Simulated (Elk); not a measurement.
# Optical spectrum of CdTe, level by level, part 2 of 2

Aim: to see which settings the spectrum of CdTe depends on, and what each costs. The cell comes from an older database entry, whose edges can differ from later determinations, mostly by under a per cent.

Elk 11.2.3 (patched build); DFT, PBE, all-electron APW+lo, Dirac cores, scalar-relativistic bands, independent-particle optical response without local fields.

So far, electronic dielectric constant ε∞, mean over x, y and z (by symmetry where fewer were run): step 3 (independent particles) 9.74.

The database entry behind the starting cell differs from later determinations by our own check (an axis about 1.1 % short against later determinations), so it need not match the best structure at ambient conditions.

### Step 5. RPA with local fields with scissors of 2 eV (continued)

Level of this step: DFT, PBE, all-electron APW+lo, Dirac cores, scalar-relativistic bands, RPA, optical limit (Elk).

The runs together. The Im ε by photon energy; read off at these points:

```
photon energy (eV)  base run  RPA with local fields with scissors of 2 eV
             0.000         0                                            -
             0.250     0.178                                       0.0126
             0.500     0.556                                       0.0257
             0.750      2.32                                       0.0400
             1.000      1.84                                       0.0565
             1.250     0.904                                       0.0766
             1.500      1.44                                        0.103
             1.750      4.09                                        0.139
             2.000      2.20                                        0.199
             2.250      4.30                                        0.317
             2.500      6.55                                        0.660
             2.625      6.98                                         1.16
             2.750      5.88                                         2.40
             3.000      6.88                                         1.90
             3.250      8.03                                        0.933
             3.430      8.82                                         1.14
             3.500      8.22                                         1.42
             3.750      7.03                                         3.98
             4.000      7.10                                         2.11
             4.250      13.6                                         3.96
             4.375      15.6                                         6.09
             4.500      14.3                                         6.12
             4.750      9.74                                         5.45
             5.000      10.3                                         6.17
             5.110      11.3                                         6.80
             5.250      10.7                                         7.20
             5.500      9.20                                         7.46
             5.750      6.84                                         6.17
             6.000      7.33                                         5.62
             6.250      6.66                                         10.1
             6.405      5.91                                         12.4
             6.500      5.52                                         11.9
             6.750      5.27                                         8.04
             7.000      3.72                                         8.02
             7.250      3.37                                         9.06
             7.500      3.49                                         8.17
             7.750      2.39                                         5.39
             8.000      2.29                                         5.60
             8.250      2.00                                         5.66
             8.500      1.70                                         4.90
             8.750      1.44                                         5.01
             9.000      1.65                                         3.79
             9.250      1.55                                         3.12
             9.500      1.25                                         3.66
             9.750      1.19                                         2.67
            10.000      1.26                                         2.51
            10.250     0.885                                         2.15
            10.500     0.964                                         1.83
            10.750     0.966                                         1.46
            11.000     0.977                                         1.58
            11.250      1.01                                         1.51
            11.500      1.00                                         1.33
            11.750     0.748                                         1.26
            12.000     0.635                                         1.41
            12.250     0.591                                        0.954
            12.500     0.733                                        0.942
            12.750     0.776                                        0.887
            13.000     0.788                                         1.01
            13.250     0.766                                        0.975
            13.500     0.705                                         1.15
            13.750     0.655                                        0.968
```

ε∞ goes from 9.74 to 5.87, at 14 times the base run's time with the bands' step included (this step alone took 4.3 min, against 1.4 s). Kernel and scissors change together here, so their effects are mixed.

### Step 6. RPA with local fields with scissors of 3 eV

The induced potential is part of this response.

Contents of elk.in:

```
tasks
  320

fxctype
  1

gmaxrf
  2.0

optcomp
  1 1

xctype
  20

nempty
  12

lorbcnd
  .true.

rgkmax
  7.0

swidth
  0.0055124

wplot
  400 100 0
  0.0 0.51449

scissor
  0.110248

sppath
  './'

avec
  0.000000000000 6.056572229426 6.056572229426
  6.056572229426 0.000000000000 6.056572229426
  6.056572229426 6.056572229426 0.000000000000

atoms
  2
  'Te.in'
  1
  0.750000000000 0.750000000000 0.750000000000   0.000 0.000 0.000
  'Cd.in'
  1
  0.000000000000 0.000000000000 0.000000000000   0.000 0.000 0.000

ngridk
  9 9 9
```

Launch:

```
$ OMP_NUM_THREADS=4 elk
```

The program printed:

```text
┌─────────────────────────────────┐
│ Elk code version 11.2.3 started │
└─────────────────────────────────┘

Info(readinput): the functional depends on the density's gradient
 muffin-tin radial points multiplied by    2.00000
 (not where nrmtscf is given)

┌────────────────────┐
│ Current task : 320 │
└────────────────────┘
Info(checkmt): changed muffin-tin radius of species 1 (Te) from   2.6000 to   2.5976
Info(checkmt): changed muffin-tin radius of species 2 (Cd) from   2.6000 to   2.5976

Info(findsymcrys): atomic basis shift (lattice) :
  0.2500000000      0.2500000000      0.2500000000
See GEOMETRY.OUT for new atomic positions

Info(tddftlr):
 Dielectric tensor written to EPSILON_TDDFT_ij.OUT
 Inverse written to EPSINV_TDDFT_ij.OUT
 Macroscopic part written to EPSM_TDDFT_ij.OUT
 for components
  i = 1, j = 1

 Faraday angle parameters Δδ and Δβ written to FARADAY.OUT
 MOKE Kerr angle written to KERR_TDDFT.OUT
 Magnetic linear dichroism (MLD) spectrum written to MLD.OUT

 Note that the q-vector is zero and therefore the head of the
 tensor is a 3 × 3 matrix and the wings are 3 × ngrf matrices

┌──────────────────┐
│ Elk code stopped │
└──────────────────┘
```

It took 4.2 min on 4 threads of Arm Neoverse V1, shared host; peak memory 0.13 GiB; 16 min of CPU time.

Numbers from this step:

- electronic dielectric constant ε∞, mean over x, y and z (by symmetry where fewer were run): 5.196
- main peak of Im epsilon, first axis: 7.396 eV

The runs together. The Im ε by photon energy; read off at these points:

```csv
photon energy (eV),base run,RPA with local fields with scissors of 3 eV
0.00,0,-
0.50,0.556,0.0141
1.00,1.84,0.0296
1.50,1.44,0.0485
1.75,4.09,0.0604
2.00,2.20,0.0747
2.50,6.55,0.117
2.62,6.97,0.133
3.00,6.88,0.211
3.43,8.82,0.524
3.50,8.22,0.668
4.00,7.10,1.91
4.38,15.6,1.03
4.50,14.3,1.43
5.00,10.3,2.12
5.11,11.3,2.35
5.50,9.20,6.12
6.00,7.33,6.19
6.50,5.52,7.47
7.00,3.72,5.62
7.38,3.67,12.4
7.50,3.49,12.0
8.00,2.29,8.06
8.50,1.70,8.23
9.00,1.65,5.63
9.50,1.25,4.94
10.00,1.26,3.83
10.50,0.964,3.71
11.00,0.977,2.54
11.50,1.00,1.86
12.00,0.635,1.60
12.50,0.733,1.35
13.00,0.788,1.43
13.50,0.705,0.955
```

ε∞ goes from 9.74 to 5.20, at 14 times the base run's time with the bands' step included (this step alone took 4.2 min, against 1.4 s). Kernel and scissors change together here, so their effects are mixed.

### Step 7. Runs side by side

Times include the step that made the bands; memory is that of the last step alone.

Times are for 4 threads of Arm Neoverse V1, shared host. The series side by side:

```
no.                                            run  electronic dielectric constant ε∞, mean over x, y and z (by symmetry where fewer were run)     time  memory (GiB)
  1                          independent particles                                                                                       9.742     20 s          0.03
  2  RPA with local fields with scissors of 1.5 eV                                                                                       6.323  4.7 min          0.09
  3    RPA with local fields with scissors of 2 eV                                                                                       5.874  4.6 min           0.1
  4    RPA with local fields with scissors of 3 eV                                                                                       5.196  4.5 min          0.13
```

### Step 8. What came out

- electronic dielectric constant ε∞, mean over x, y and z (by symmetry where fewer were run) (independent particles): 9.74

What this shows: ε∞ moves most in “RPA with local fields with scissors of 3 eV” (-47 %), “RPA with local fields with scissors of 2 eV” (-40 %) and “RPA with local fields with scissors of 1.5 eV” (-35 %). On the mesh the gap is 0.85 eV and the least direct gap 0.85 eV. Across the runs of step 7 the electronic dielectric constant ε∞, mean over x, y and z (by symmetry where fewer were run) runs from 5.20 (RPA with local fields with scissors of 3 eV) to 9.74 (independent particles), while the wall time spans a factor of 14. In the base spectrum excitons and phonon-assisted transitions are missing, and so are local fields; PBE gaps are as a rule too small, which pulls the onset down and ε∞ up. Spin-orbit coupling is left out although heavy atoms are present. In the base run the sum runs over mesh points 0.19 Å⁻¹ apart with no interpolation, so peaks are partly noise of the mesh; over so small a direct gap single mesh points weigh heavily, so ε∞, n and their changes from run to run can be far off.

[Machine, clock and banner lines and Python warnings are left out of the logs.]

[Logs are printed without paths, hosts, clocks, repeated set-up lines and the standing remarks that a program may print on its own settings, such as how far it seeks lower states.]

[Hosts, paths, dates, database ids (printed as entryN), source tags and the programs' standing remarks are cut or masked in the printed files.]
